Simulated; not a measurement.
# Charge state +1 of Be_Ga in GaN (F-43m), part 2 of 2

One charge state (+1) of a substitutional impurity in GaN (F-43m), run in a cell of 54 host atoms with 1 Ga taken out and 1 Be put in.

Plane-wave PAW DFT, r2SCAN; relaxation and single points of a defect supercell at fixed charge in a uniform background.

So far: Starting point; Relaxing the atoms, r2SCAN.

### 3. Single point

Level of this step: plane-wave PAW DFT, r2SCAN; single point of a charged defect supercell on the structure relaxed with r2SCAN; PAW set soft_1.

This run also reports how far each state near the gap is spread.

qp1.point/input.yaml

```yaml
crystal:
  checkpoint: "../qp1.relax.run"
  host: checkpoint
total_charge: 1
basis:
  ecutwfc: 500
  xc_grid: 2
hamiltonian:
  xc: r2scan
  pseudopotentials: { kind: paw, paw: { folder: soft_1 } }
kpoints:
  mp_grid: { grid: [2, 2, 2], shift: [0.5, 0.5, 0.5] }
scf:
  occupations: { method: fixed }
  max_iter: 100
output:
  forces: true
  eigenvalues: true
  charged_corrections:
    epsilon: 6.0
    static_epsilon: 10.56
    defect_position: [0.333333, 0.666667, 0.666667]
  eigenstates: { localisation: true }
  populations: true
  band_densities: [{ bands: [v1, v1] }, { bands: [c1, c1] }]
  write_density: true
  write_potential: true
  volumetric_format: npy
  elf: true
checkpoint:
  read: "../qp1.relax.run"
  write: "../qp1.point.run"
  compress: false
  write_wavefunctions: false
  write_every: 100000
```

Run with:

```sh
dft run input.yaml --threads 4 --pin off --max-ram 15073MiB --backend cpu --events-out ev --progress --plain --runs-dir out
```

Numbers of over 12 decimals in the logs are rounded to 6 here.

The program printed:

```text
[...]
crystal.checkpoint: the structure is that of <dir>, a `relax` run, at its step 5: its result, under r2scan at a charge of 1 e; 54 atoms read, 0 with a starting moment; crystal.structure_sha256 for this input is
[...]
Crystal: 54 atoms, lattice volume = 614.353 Å³
Basis set: ecut = 500 eV, 15593 PW (Γ), exchange–correlation on 144×144×144 points (8 copies of the dense FFT grid, shifted against one another)
Bands: 291, of which v1, the nominal top of the filled ones, is band 237 counted from 1 (236 counted from 0)
Symmetry: 1 space group operations
[...]
k-points: 4 of 8 (time reversal used)
[...]
Stability of the state it starts from, as read at its close in the unpolarized treatment: not read negative (Ritz values of 1 − χ₀K, real part plus size of imaginary part, from 0.98 to 1.3, by its mixing steps under no symmetry)
[...]
SCF iter   1: F=—  HF=-109072.840087 eV  |F-HF|=—  |Δ(HF+E_count)|=         —  Δρ=1.13e-6  dr2=5.57e-9  dr2_τ=4.21e-10  ethr=3.72e-12  ⟨swp⟩=3.0  Hψ=2862  notcnv=0
[...]
SCF iter   2: F=-109072.840087 eV  HF=-109072.840087 eV  |F-HF|=1.79e-9  |Δ(HF+E_count)|=   3.27e-9  Δρ=7.14e-7  dr2=2.26e-9  dr2_τ=9.33e-11  ethr=1.18e-12  ⟨swp⟩=6.0  Hψ=4982  notcnv=0
SCF 1 converged in 2 iterations: F = -109072.840087 eV  dr2 = 2.26e-9
[...]
SCF converged after 2 iterations
Free energy (F): -109072.840087 eV
[...]
Internal energy: -109072.840087 eV  (E = F + TS)
E sigma→0 (E₀):  -109072.840087 eV
Fermi energy:    9.095507 eV
[...]
--- Forces (eV/Å), atoms counted from 1 ---
  atom   1  Ga    -0.00189446    -0.00049431    -0.00077723
  atom   2  N     -0.00176724    -0.00021203     0.00054299
  [... 10 atoms left out ...]
  atom  13  Ga    -0.00136737     0.00026718     0.00396783
  [... 3 atoms left out ...]
  atom  17  Ga     0.00016783    -0.00143814     0.00067031
  atom  18  N      0.00359473    -0.00076586    -0.00369499
  [... 6 atoms left out ...]
  atom  25  Ga    -0.00116838     0.00378181     0.00483252
  [... 3 atoms left out ...]
  atom  29  Ga    -0.00243001     0.00017842    -0.00049045
  atom  30  N      0.00258521     0.00490886     0.00099913
  atom  31  Ga     0.00253310     0.00540208     0.00200681
  [... 2 atoms left out ...]
  atom  34  N      0.00510013     0.00004424    -0.00129885
  atom  35  Be    -0.00230610     0.00047362     0.00471291
  atom  36  N      0.00077815     0.00232577    -0.00095824
  [... 18 atoms left out ...]
  max |Σ_I F_I| component: 8.92e-3 eV/Å
--- Charged-cell corrections in eV (Makov–Payne, q = +1.000 e, ε = 6.000 of the electrons, 10.560 with the ions) ---
[...]
E_corr1          = +0.407697  (monopole, q²α_M/2εL)
  F Makov-Payne    = n/a  (the rows are of the electrons' constant alone; dft place-levels tells what screens the charge)
[...]
--- Band table (eV) ---
[...]
[... further k-points left out ...]
--- Löwdin populations: 54 sites ---
  site symbol       q [e]
     0     Ga     12.1497
     1      N      5.7800
  [... 10 atoms left out ...]
    12     Ga     12.1642
  [... 3 atoms left out ...]
    16     Ga     12.1631
    17      N      5.9194
  [... 6 atoms left out ...]
    24     Ga     12.1642
  [... 3 atoms left out ...]
    28     Ga     12.1631
    29      N      5.9156
    30     Ga     12.1647
  [... 2 atoms left out ...]
    33      N      5.9063
    34     Be      0.4342
    35      N      5.9372
  [... 18 atoms left out ...]
  spilling = 0.002045 (of n_electrons = 474.000000)
--- Band densities, each state counted as filled ---
  window                                       electrons  max residual (eV)  cut levels
  bands: [v1, v1]                               2.000000             2.2e-9           0
  bands: [c1, c1]                               2.000000             8.6e-6           0
```

The job ended after 45 s (4 threads of Arm Neoverse V2, shared host; peak memory 4.2 GiB; 2.9 min of CPU time).

States next to the filling edge at the first k-point, on the run's own zero (eigenstates.tsv). The participation number counts the atoms that a state is spread over, of 54; bands count from 0.

```csv
spin,band,energy (eV),occupation,participation,largest share on,share
both,231,8.415,2.00,29.6,N34,0.07
both,232,8.419,2.00,31.2,N18,0.06
both,233,8.424,2.00,31.0,N34,0.08
both,234,8.638,2.00,36.1,N36,0.05
both,235,8.647,2.00,35.9,N34,0.05
both,236,9.095,2.00,34.0,N18,0.05
both,237,9.103,0.00,33.4,N34,0.06
both,238,12.039,0.00,53.1,N2,0.02
both,239,13.773,0.00,53.0,N32,0.02
both,240,13.848,0.00,50.2,Ga41,0.03
both,241,13.850,0.00,50.2,Ga19,0.03
```

Valence electrons by atom (Löwdin), nearest atoms first, with the excess over far atoms of the same element, which can also hold differences between inequivalent host sites (the log counts sites from 0):

```csv
atom,distance from the centre (Å),electrons,excess
Be35,0.03,0.434,-
N36,1.82,5.937,0.162
N18,1.84,5.919,0.144
N30,1.84,5.916,0.140
N34,1.86,5.906,0.131
Ga29,3.13,12.163,0.012
Ga17,3.13,12.163,0.012
Ga25,3.13,12.164,0.013
```

Smooth density of the highest filled band in the ac plane at fractional y = 0.667, through the centre, with atoms of Ga and Be within 0.45 Å of it.

Ten steps, logarithmic in the rise over the least value, from '_' (0.01 × 1e-2 Å⁻³) to '@' (2.75 × 1e-2 Å⁻³), each cell a mean:
```
%%##==----::..--**%%##--------..::**##**--------..::**
----::......____::----::::....____..::::::......____..
__..------..________::====--..__________::--::..____..
------++++==....--==::==++++--....::--::--++==--....--
******####**==::==######**##++--::--++********++--::==
++##@@@@%%##**--==##@@@@@@##**==::--++##%%%%##**==::--
++**%%@@%%##**++--**%%@@@@%%**====**++**##%%##++==--**
@@##**####**++==----**######++==++%%@@**++****==--==%%
%%##====++==--::::----==++++==::--**%%**--------..::**
::::::::::::..____::----::::....__::::::::......____..
__..::--::____....__::====--..________..::--::________
--::--++==::..::--==--==****==::..::--::::====--....::
++**++****++::::==**########**--::--++**++++**++--::--
++##%%##**++--::==**%%@@@@##**==::::++##%%##**++==::--
++**####**++----**++**%%%%##**====**++++####**++==--++
%%**++**++==--==%%@@**++****++--++%%@@**++++++==--==%%
%%**==----::..::**%%**======--::::**##**------::..::**
::::::::....____..::..::::....____....::::......____..
__..----::__________..----::..________..::--::..______
--::--++==--....::--::--++==--..__::--::--++==--....::
++**++++**==::..--++********++::..--++********++--..--
++##%%##**++--::--++##%%%%**++--::::++##%%%%##**==::::
==++####**++----++==**##%%##++----++==++######++==--++
%%**++**++==::==%%@@**++****==::==%%%%**++**++==----%%
```
Columns run along a (9.5 Å), rows up along c (9.5 Å). Atoms in or near the plane, at fractional coordinates: Ga at (0.00, 0.99), Ga at (0.00, 0.33), Ga at (0.00, 0.67), Ga at (0.33, 0.99), Ga at (0.33, 0.34), Be at (0.33, 0.67), Ga at (0.67, 0.00), Ga at (0.66, 0.34), Ga at (0.66, 0.67).

Smooth density of the lowest empty band in the ac plane at fractional y = 0.667, through the centre, with atoms of Ga and Be within 0.45 Å of it.

Ten steps, logarithmic in the rise over the least value, from '0' (0.00 × 1e-2 Å⁻³) to '9' (3.26 × 1e-2 Å⁻³), each cell a mean:
```
873012215863112214762022214
444210012443200001332100012
566531124666420013455410013
678753124688742013577642013
479985312589974211468864202
247997531258986432136886422
403688753114787546303676436
851366653111466448841355437
763024432332134325763023214
333101114665311101333100001
455310024788631002455410013
577641014799863102577642002
467763102589975311467764201
135775322147886432135775322
402565436503576546402566436
840244337851355448841245437
763012214763123324763012214
333200001333101101333200001
555420013565420013565420013
577642013678742013578642003
468763101478864101478864201
135775322146775322136775422
402465436402565436302566436
840244338840244337840245437
```
Columns run along a (9.5 Å), rows up along c (9.5 Å). Atoms in or near the plane, at fractional coordinates: Ga at (0.00, 0.99), Ga at (0.00, 0.33), Ga at (0.00, 0.67), Ga at (0.33, 0.99), Ga at (0.33, 0.34), Be at (0.33, 0.67), Ga at (0.67, 0.00), Ga at (0.66, 0.34), Ga at (0.66, 0.67).

ELF in the ac plane at fractional y = 0.667, through the centre, with atoms of Ga and Be within 0.45 Å of it. It is the smooth field of the valence electrons, not physical close to the nuclei.

Ten even steps from '0' (0.00) to '9' (0.85), each cell a mean:
```
001223220001233220001233220
111210112112211112112211112
333320012333320012333320012
578863114788752113688752112
589997314899984212689985212
369999722799996222379997322
026999930289996210136897310
002578730027886310012576310
001234320001343220001233221
112211012443110112112210112
333320013798620012333320012
688752113799973113688752113
689985212699995212689985212
369996322369996322369996322
126887310026886210126887310
102565310002465210002565310
001233221001222220001233220
112210112112211112112210112
333320012344320012344320012
688752113688752113688852113
689985212689985212689985212
379997322379996322369997322
126887310136897310126897310
002565210002565310102565310
```
Columns run along a (9.5 Å), rows up along c (9.5 Å). Atoms in or near the plane, at fractional coordinates: Ga at (0.00, 0.99), Ga at (0.00, 0.33), Ga at (0.00, 0.67), Ga at (0.33, 0.99), Ga at (0.33, 0.34), Be at (0.33, 0.67), Ga at (0.67, 0.00), Ga at (0.66, 0.34), Ga at (0.66, 0.67).

From the caveats of place-levels on the r2SCAN run of this state at a 2×2×2 shifted mesh, each cut to its opening words:

- charge +1: it parts from the run at its places by a charge that spreads by about 3 Å along one vector (1.3 Å or more is wide), by its potential at epsilon 6, taken for [...]
- charge +1: a band-filling correction moves a carrier to the host's band edge, which changes its energy by -0.239 eV
- charge +1: filled levels lie above empty ones at the fixed electron count

### 4. What came out

| Property | Result |
| --- | --- |
| charge | +1 |
| total moment | none, the run has no spin polarisation |
| energy gained in the first finished relaxation of this state as set up | 1.50 eV, from the randomly displaced start |
| largest displacement from the ideal sites | 0.12 Å |
| neighbours of Be35 | N 1.80, N 1.84, N 1.85, N 1.87, Ga 3.11, Ga 3.12, Ga 3.12, Ga 3.13, Ga 3.13, Ga 3.14, Ga 3.14, Ga 3.15, Ga 3.15, Ga 3.15 Å |
| move of Be35 off its site | 0.03 Å |
| states at the filling edge | highest filled above lowest empty |

At charge +1 the cell relaxes by 1.50 eV from its start (a figure that depends in part on that start) in its first finished relaxation; after the last one (r2SCAN) atoms stand up to 0.12 Å from the ideal sites. place-levels (r2SCAN) holds charge +1 at 0 μB (lowest) and 2 μB (0.04 eV over the lowest), and puts (+1/0) at 0.00 eV (with band filling) above the valence top, with a gap of 2.17 eV. The energy fell by 1.498 eV from the randomly displaced start; against the sites as typed, N36 ends farthest off, by 0.12 Å, once the mean shift is taken out. Against a neutral run at the same places, place-levels reads the difference in charge as wide (2.96 Å where it is widest against the cell, wide from 1.35 Å); the carrier so read can be that of either run. Under r2SCAN at a 2×2×2 shifted mesh, the highest filled level lies above the lowest empty one, over k-points or spin channels, which fixed occupations don't describe. Under r2SCAN at a 2×2×2 shifted mesh, the place-levels run that reads this state adds a band-filling term of -0.24 eV, which it does where it finds carriers beyond a band edge of the host. Keep in mind: r2SCAN makes the gap too small and tends to spread out bound carriers.

[Logs are printed without paths, hosts, clocks, repeated set-up lines and the standing remarks that a program may print on its own settings, such as how far it seeks lower states.]

[Hosts, paths, dates, database ids (printed as entryN), source tags and the programs' standing remarks are cut or masked in the printed files.]

[A defect's name tells the site on which it was built; relaxed atoms can leave that site.]

[For some hosts the program warned that the k-mesh of the response run may be too coarse for force constants and the static dielectric constant; such warnings are not shown here.]
